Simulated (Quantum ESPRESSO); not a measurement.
# Angle-resolved view of monolayer ScCl, part 7 of 12

Aim: the bands that angle-resolved photoemission would see on monolayer ScCl, and the vacuum level.

Quantum ESPRESSO 7.5; DFT, PBEsol, plane waves, ultrasoft GBRV pseudopotentials, scalar-relativistic.

So far, work function, upper face (eV): step 5 (planar potential and vacuum level) 4.49; step 9 (another cell) 4.66.

## 10. Projected DOS and spectra

projwfc.x splits the states by atom and shell, which the spectra need, since each shell has its own cross section.

Input file projwfc.in:

```
&projwfc
  prefix = 'pes'
  outdir = './tmp'
  filpdos = 'pes'
  ngauss = 0
  degauss = 0.00882
  DeltaE = 0.05
  Emin = -29.52
  Emax = 12.48
/
```

Started as:

```sh
$ OMP_NUM_THREADS=1 mpirun -n 4 projwfc.x -in projwfc.in > projwfc.out
```

Output:

```text
[banner, memory and clock lines left out]
Program PROJWFC v.7.5 starts

          URL

     ./tmp/pes.save/

     IMPORTANT: XC functional enforced from input :
     Exchange-correlation= PBESOL
                           (   1   4  10   8   0   0   0)
     Any further DFT definition will be discarded
     Please, verify this is what you really want

     Check: negative core charge=   -0.000002

     negative rho (up, down):  3.079E-02 0.000E+00

     Gaussian broadening (read from input): ngauss,degauss=   0    0.008820

     Calling projwave ....
     one sub-group per band group will be used

     linear algebra parallelized on   4 procs

  Problem Sizes
  natomwfc =           34
  nx       =           17
  nbnd     =           26
  nkstot   =           19
  npwx     =         1598
  nkb      =           72

     Atomic states used for projection
     (read from pseudopotential files):

     state #   1: atom   1 (Cl ), wfc  1 (l=0 m= 1)
     state #   2: atom   1 (Cl ), wfc  2 (l=1 m= 1)
     state #   3: atom   1 (Cl ), wfc  2 (l=1 m= 2)
     state #   4: atom   1 (Cl ), wfc  2 (l=1 m= 3)
     state #   5: atom   2 (Sc ), wfc  1 (l=0 m= 1)
     state #   6: atom   2 (Sc ), wfc  2 (l=1 m= 1)
     state #   7: atom   2 (Sc ), wfc  2 (l=1 m= 2)
     state #   8: atom   2 (Sc ), wfc  2 (l=1 m= 3)
     state #   9: atom   2 (Sc ), wfc  3 (l=0 m= 1)
     state #  10: atom   2 (Sc ), wfc  4 (l=2 m= 1)
     state #  11: atom   2 (Sc ), wfc  4 (l=2 m= 2)
     state #  12: atom   2 (Sc ), wfc  4 (l=2 m= 3)
     state #  13: atom   2 (Sc ), wfc  4 (l=2 m= 4)
     state #  14: atom   2 (Sc ), wfc  4 (l=2 m= 5)
     state #  15: atom   2 (Sc ), wfc  5 (l=1 m= 1)
     state #  16: atom   2 (Sc ), wfc  5 (l=1 m= 2)
     state #  17: atom   2 (Sc ), wfc  5 (l=1 m= 3)
     state #  18: atom   3 (Sc ), wfc  1 (l=0 m= 1)
     state #  19: atom   3 (Sc ), wfc  2 (l=1 m= 1)
     state #  20: atom   3 (Sc ), wfc  2 (l=1 m= 2)
     state #  21: atom   3 (Sc ), wfc  2 (l=1 m= 3)
     state #  22: atom   3 (Sc ), wfc  3 (l=0 m= 1)
     state #  23: atom   3 (Sc ), wfc  4 (l=2 m= 1)
     state #  24: atom   3 (Sc ), wfc  4 (l=2 m= 2)
     state #  25: atom   3 (Sc ), wfc  4 (l=2 m= 3)
     state #  26: atom   3 (Sc ), wfc  4 (l=2 m= 4)
     state #  27: atom   3 (Sc ), wfc  4 (l=2 m= 5)
     state #  28: atom   3 (Sc ), wfc  5 (l=1 m= 1)
     state #  29: atom   3 (Sc ), wfc  5 (l=1 m= 2)
     state #  30: atom   3 (Sc ), wfc  5 (l=1 m= 3)
     state #  31: atom   4 (Cl ), wfc  1 (l=0 m= 1)
     state #  32: atom   4 (Cl ), wfc  2 (l=1 m= 1)
     state #  33: atom   4 (Cl ), wfc  2 (l=1 m= 2)
     state #  34: atom   4 (Cl ), wfc  2 (l=1 m= 3)

 k =   0.0000000000  0.0000000000  0.0000000000
==== e(   1) =   -49.00110 eV ====
     psi = 0.473*[#   5]+0.473*[#  18]+0.013*[#   9]+0.013*[#  22]+0.012*[#  15]
          +0.012*[#  28]
    |psi|^2 = 1.000
==== e(   2) =   -48.96657 eV ====
     psi = 0.467*[#   5]+0.467*[#  18]+0.025*[#  15]+0.025*[#  28]+0.004*[#  10]
          +0.004*[#  23]+0.002*[#   9]+0.002*[#  22]+0.002*[#   2]+0.002*[#  32]

    |psi|^2 = 1.000
==== e(   3) =   -27.81355 eV ====
     psi = 0.490*[#   6]+0.490*[#  19]+0.006*[#  15]+0.006*[#  28]+0.002*[#   1]
          +0.002*[#  31]+0.001*[#   2]+0.001*[#  32]
    |psi|^2 = 1.000
==== e(   4) =   -27.63820 eV ====
     psi = 0.247*[#   7]+0.247*[#   8]+0.247*[#  20]+0.247*[#  21]+0.003*[#  16]
          +0.003*[#  17]+0.003*[#  29]+0.003*[#  30]
    |psi|^2 = 1.000
==== e(   5) =   -27.63820 eV ====
     psi = 0.247*[#   7]+0.247*[#   8]+0.247*[#  20]+0.247*[#  21]+0.003*[#  16]
          +0.003*[#  17]+0.003*[#  29]+0.003*[#  30]
    |psi|^2 = 1.000
==== e(   6) =   -27.61756 eV ====
     psi = 0.493*[#   6]+0.493*[#  19]+0.004*[#   9]+0.004*[#  22]+0.002*[#   1]
          +0.002*[#  31]
    |psi|^2 = 1.000
==== e(   7) =   -27.59991 eV ====
     psi = 0.247*[#   7]+0.247*[#   8]+0.247*[#  20]+0.247*[#  21]+0.003*[#  16]
          +0.003*[#  17]+0.003*[#  29]+0.003*[#  30]
    |psi|^2 = 1.000
==== e(   8) =   -27.59991 eV ====
     psi = 0.247*[#   7]+0.247*[#   8]+0.247*[#  20]+0.247*[#  21]+0.003*[#  16]
          +0.003*[#  17]+0.003*[#  29]+0.003*[#  30]
    |psi|^2 = 1.000
==== e(   9) =   -16.23465 eV ====
     psi = 0.367*[#   1]+0.367*[#  31]+0.086*[#   9]+0.086*[#  22]+0.042*[#  15]
          +0.042*[#  28]+0.003*[#   6]+0.003*[#  19]+0.001*[#   5]+0.001*[#  18]

    |psi|^2 = 1.000
==== e(  10) =   -16.22061 eV ====
     psi = 0.349*[#   1]+0.349*[#  31]+0.108*[#  15]+0.108*[#  28]+0.036*[#   9]
          +0.036*[#  22]+0.003*[#   6]+0.003*[#  19]+0.003*[#   5]+0.003*[#  18]

    |psi|^2 = 1.000
==== e(  11) =    -5.31882 eV ====
     psi = 0.320*[#   2]+0.320*[#  32]+0.086*[#   9]+0.086*[#  22]+0.053*[#  15]
          +0.053*[#  28]+0.019*[#  10]+0.019*[#  23]+0.012*[#   5]+0.012*[#  18]
          +0.009*[#   1]+0.009*[#  31]
    |psi|^2 = 0.997
==== e(  12) =    -4.99041 eV ====
     psi = 0.402*[#   2]+0.402*[#  32]+0.051*[#  10]+0.051*[#  23]+0.034*[#   9]
          +0.034*[#  22]+0.008*[#   1]+0.008*[#  31]+0.003*[#   5]+0.003*[#  18]
          +0.001*[#   6]+0.001*[#  19]
    |psi|^2 = 0.997
==== e(  13) =    -3.19523 eV ====
     psi = 0.220*[#   3]+0.220*[#   4]+0.220*[#  33]+0.220*[#  34]+0.018*[#  13]
          +0.018*[#  14]+0.018*[#  26]+0.018*[#  27]+0.010*[#  11]+0.010*[#  12]
          +0.010*[#  24]+0.010*[#  25]+0.001*[#  16]+0.001*[#  17]+0.001*[#  29]
          +0.001*[#  30]
    |psi|^2 = 0.997
==== e(  14) =    -3.19523 eV ====
     psi = 0.220*[#   3]+0.220*[#   4]+0.220*[#  33]+0.220*[#  34]+0.018*[#  13]
          +0.018*[#  14]+0.018*[#  26]+0.018*[#  27]+0.010*[#  11]+0.010*[#  12]
          +0.010*[#  24]+0.010*[#  25]+0.001*[#  16]+0.001*[#  17]+0.001*[#  29]
          +0.001*[#  30]
    |psi|^2 = 0.997
==== e(  15) =    -3.16715 eV ====
     psi = 0.224*[#   3]+0.224*[#   4]+0.224*[#  33]+0.224*[#  34]+0.017*[#  13]
          +0.017*[#  14]+0.017*[#  26]+0.017*[#  27]+0.007*[#  11]+0.007*[#  12]
          +0.007*[#  24]+0.007*[#  25]+0.001*[#  16]+0.001*[#  17]+0.001*[#  29]
          +0.001*[#  30]
    |psi|^2 = 0.996
==== e(  16) =    -3.16715 eV ====
     psi = 0.224*[#   3]+0.224*[#   4]+0.224*[#  33]+0.224*[#  34]+0.017*[#  13]
          +0.017*[#  14]+0.017*[#  26]+0.017*[#  27]+0.007*[#  11]+0.007*[#  12]
          +0.007*[#  24]+0.007*[#  25]+0.001*[#  16]+0.001*[#  17]+0.001*[#  29]
          +0.001*[#  30]
    |psi|^2 = 0.996
[...]
+0.102*[#  28]+0.012*[#   5]+0.012*[#  18]+0.008*[#   1]+0.008*[#  31]
          +0.005*[#   6]+0.005*[#  19]
[...]
+0.026*[#  22]+0.011*[#  15]+0.011*[#  28]+0.007*[#   1]+0.007*[#  31]
          +0.002*[#   5]+0.002*[#  18]
[...]
+0.001*[#  16]+0.001*[#  17]+0.001*[#  29]+0.001*[#  30]
[...]
+0.001*[#  31]+0.001*[#   2]+0.001*[#  32]
[...]
+0.001*[#  29]+0.001*[#  30]
[...]
+0.003*[#  17]+0.003*[#  29]+0.003*[#  30]
[...]
+0.002*[#  29]+0.002*[#  30]
[...]
+0.001*[#  29]+0.001*[#  30]
[...]
+0.003*[#  17]+0.003*[#  29]+0.003*[#  30]
[...]
+0.003*[#   6]+0.003*[#  19]+0.001*[#   5]+0.001*[#  18]
[...]
+0.003*[#  29]+0.003*[#  30]+0.003*[#   5]+0.003*[#  18]
[...]
+0.005*[#  30]
[...]
+0.001*[#  19]
[...]
+0.005*[#  22]+0.003*[#   1]+0.003*[#  31]
[...]
+0.002*[#  30]
[...]
+0.001*[#  30]
[...]
+0.003*[#  11]+0.003*[#  12]+0.003*[#  24]+0.003*[#  25]
[...]
+0.002*[#   4]+0.002*[#  33]+0.002*[#  34]
[...]
+0.006*[#  33]+0.006*[#  34]+0.002*[#  10]+0.002*[#  23]
[...]
+0.005*[#  33]+0.005*[#  34]
[...]
+0.001*[#   9]+0.001*[#  22]
[...]
+0.001*[#  30]
[...]
+0.001*[#   9]+0.001*[#  22]
[...]
+0.005*[#  33]+0.005*[#  34]
[...]
+0.002*[#  23]
[...]
k =   0.0000000000  0.1924500898  0.0000000000
[...]
+0.018*[#  30]+0.009*[#  15]+0.009*[#  28]
[...]
+0.002*[#  10]+0.002*[#  23]+0.001*[#   2]+0.001*[#  32]
[...]
+0.002*[#  17]+0.002*[#  29]+0.002*[#  30]
[...]
+0.021*[#  19]+0.004*[#   9]+0.004*[#  22]
[...]
+0.003*[#  17]+0.003*[#  29]+0.003*[#  30]
[...]
+0.001*[#   9]+0.001*[#  22]
[...]
+0.002*[#  25]+0.002*[#   5]+0.002*[#  18]
[...]
+0.002*[#  12]+0.002*[#  24]+0.002*[#  25]
[...]
+0.002*[#  28]
[...]
+0.005*[#   6]+0.005*[#  19]+0.004*[#   1]+0.004*[#  31]
[...]
k =   0.0000000000  0.2886751346  0.0000000000
[...]
+0.004*[#  13]+0.004*[#  14]+0.004*[#  26]+0.004*[#  27]
[...]
+0.009*[#   2]+0.009*[#  32]+0.002*[#   9]+0.002*[#  22]
[...]
k =   0.0000000000  0.3849001795  0.0000000000
[...]
+0.001*[#  16]+0.001*[#  17]+0.001*[#  29]+0.001*[#  30]
[...]
+0.002*[#  14]+0.002*[#  26]+0.002*[#  27]+0.001*[#   5]
[...]
+0.002*[#  14]+0.002*[#  26]+0.002*[#  27]+0.001*[#   5]
[...]
+0.006*[#   3]+0.006*[#   4]+0.006*[#  33]+0.006*[#  34]
[...]
k =   0.0000000000  0.4811252244  0.0000000000
[...]
+0.001*[#  15]+0.001*[#  26]+0.001*[#  27]+0.001*[#  28]
[...]
+0.001*[#   2]+0.001*[#   9]+0.001*[#  22]+0.001*[#  32]
[...]
+0.002*[#  20]+0.002*[#  21]+0.001*[#   1]+0.001*[#  31]
[...]
k =   0.0000000000 -0.5773502693  0.0000000000
[...]
k =   0.0833333333  0.1443375673  0.0000000000
[...]
k =   0.0833333333  0.2405626122  0.0000000000
[...]
k =   0.0833333333  0.3367876571  0.0000000000
[...]
+0.001*[#  18]
[...]
k =   0.0833333333  0.4330127019  0.0000000000
[...]
+0.161*[#  21]
[...]
+0.163*[#  19]
[...]
+0.002*[#  18]
[...]
+0.001*[#   8]+0.001*[#  20]+0.001*[#  21]
[...]
k =   0.0833333333  0.5292377468  0.0000000000
[...]
+0.001*[#   2]+0.001*[#  32]+0.001*[#   1]+0.001*[#  31]
[...]
+0.085*[#  21]+0.001*[#  15]+0.001*[#  28]
[...]
+0.035*[#  21]+0.003*[#  15]+0.003*[#  28]
[...]
+0.006*[#  26]+0.006*[#  27]+0.001*[#   5]+0.001*[#  18]
[...]
+0.005*[#  29]+0.005*[#  30]+0.001*[#   6]+0.001*[#  19]
[...]
+0.001*[#   7]+0.001*[#   8]+0.001*[#  20]+0.001*[#  21]
[...]
+0.002*[#  23]
[...]
+0.002*[#  18]
[...]
+0.001*[#   8]+0.001*[#  20]+0.001*[#  21]
[...]
+0.001*[#   2]+0.001*[#  15]+0.001*[#  28]+0.001*[#  32]
[...]
+0.002*[#   1]+0.002*[#  31]+0.002*[#   9]+0.002*[#  22]
[...]
k =   0.1666666667  0.2886751346  0.0000000000
[...]
+0.001*[#  28]+0.001*[#  32]
[...]
+0.001*[#   2]+0.001*[#  32]
[...]
+0.001*[#  29]+0.001*[#  30]
[...]
+0.001*[#   6]+0.001*[#  19]
[...]
+0.001*[#  18]+0.001*[#  19]
[...]
+0.003*[#  18]+0.002*[#  15]+0.002*[#  28]
[...]
+0.004*[#  30]
[...]
+0.001*[#  20]+0.001*[#  21]
[...]
+0.002*[#  18]+0.001*[#   6]+0.001*[#  19]
[...]
+0.002*[#   2]+0.002*[#  32]
[...]
+0.003*[#  27]+0.002*[#   1]+0.002*[#  31]
    |psi|^2 = 0.993
==== e(  18) =     0.47658 eV ====
     psi = 0.260*[#  10]+0.260*[#  23]+0.070*[#  13]+0.070*[#  14]+0.070*[#  26]
[...]
+0.004*[#  33]+0.004*[#  34]+0.001*[#  15]+0.001*[#  28]
    |psi|^2 = 0.991
==== e(  19) =     0.92067 eV ====
     psi = 0.160*[#  13]+0.160*[#  14]+0.160*[#  26]+0.160*[#  27]+0.069*[#  11]
[...]
|psi|^2 = 0.982
==== e(  20) =     2.30076 eV ====
     psi = 0.113*[#  11]+0.113*[#  12]+0.113*[#  24]+0.113*[#  25]+0.109*[#  13]
[...]
+0.001*[#  28]
    |psi|^2 = 0.987
==== e(  21) =     2.30904 eV ====
     psi = 0.354*[#  10]+0.354*[#  23]+0.034*[#  13]+0.034*[#  14]+0.034*[#  26]
[...]
+0.001*[#  29]+0.001*[#  30]
    |psi|^2 = 0.981
==== e(  22) =     2.31956 eV ====
     psi = 0.134*[#  13]+0.134*[#  14]+0.134*[#  26]+0.134*[#  27]+0.067*[#  11]
[...]
+0.008*[#   3]+0.008*[#   4]+0.008*[#  33]+0.008*[#  34]+0.007*[#   2]
          +0.007*[#  32]+0.002*[#  16]+0.002*[#  17]+0.002*[#  29]+0.002*[#  30]

    |psi|^2 = 0.973
==== e(  23) =     2.76126 eV ====
     psi = 0.120*[#  11]+0.120*[#  12]+0.120*[#  24]+0.120*[#  25]+0.096*[#  13]
          +0.096*[#  14]+0.096*[#  26]+0.096*[#  27]+0.017*[#   3]+0.017*[#   4]
          +0.017*[#  33]+0.017*[#  34]+0.011*[#   2]+0.011*[#  32]+0.007*[#   1]
          +0.007*[#  31]+0.001*[#  15]+0.001*[#  28]
    |psi|^2 = 0.974
==== e(  24) =     3.43079 eV ====
     psi = 0.104*[#  13]+0.104*[#  14]+0.104*[#  26]+0.104*[#  27]+0.079*[#  11]
          +0.079*[#  12]+0.079*[#  24]+0.079*[#  25]+0.068*[#  10]+0.068*[#  23]
          +0.015*[#   2]+0.015*[#  32]+0.012*[#   3]+0.012*[#   4]+0.012*[#  33]
          +0.012*[#  34]+0.008*[#   1]+0.008*[#  31]+0.004*[#  16]+0.004*[#  17]
          +0.004*[#  29]+0.004*[#  30]+0.002*[#   9]+0.002*[#  22]
    |psi|^2 = 0.984
==== e(  25) =     3.44916 eV ====
     psi = 0.139*[#  13]+0.139*[#  14]+0.139*[#  26]+0.139*[#  27]+0.100*[#  10]
          +0.100*[#  23]+0.049*[#  11]+0.049*[#  12]+0.049*[#  24]+0.049*[#  25]
          +0.005*[#  16]+0.005*[#  17]+0.0
```

The job ended after 1.5 s (4 MPI ranks of Intel Xeon 6975P-C (Granite Rapids), shared host).

Numbers from this step:

* share of occupied states in no projected shell: 0.0024 of the occupied states in the window
* DOS at the Fermi level: 9.660 states/eV/cell

The two runs compared:

```tsv
quantity	this run	base run	difference
DOS at the Fermi level (states/eV/cell)	9.6597	9.1474	0.512
```

(Continued in part 8 of 12.)

[Logs are printed without paths, hosts, clocks, repeated set-up lines and the standing remarks that a program may print on its own settings, such as how far it seeks lower states.]

[Hosts, paths, dates, database ids (printed as entryN), source tags and the programs' standing remarks are cut or masked in the printed files.]

[Maps of the electrostatic potential energy from the unnamed code leave out the sawtooth potential of an applied field or a dipole correction, so their vacuum need not be flat; work functions include it.]
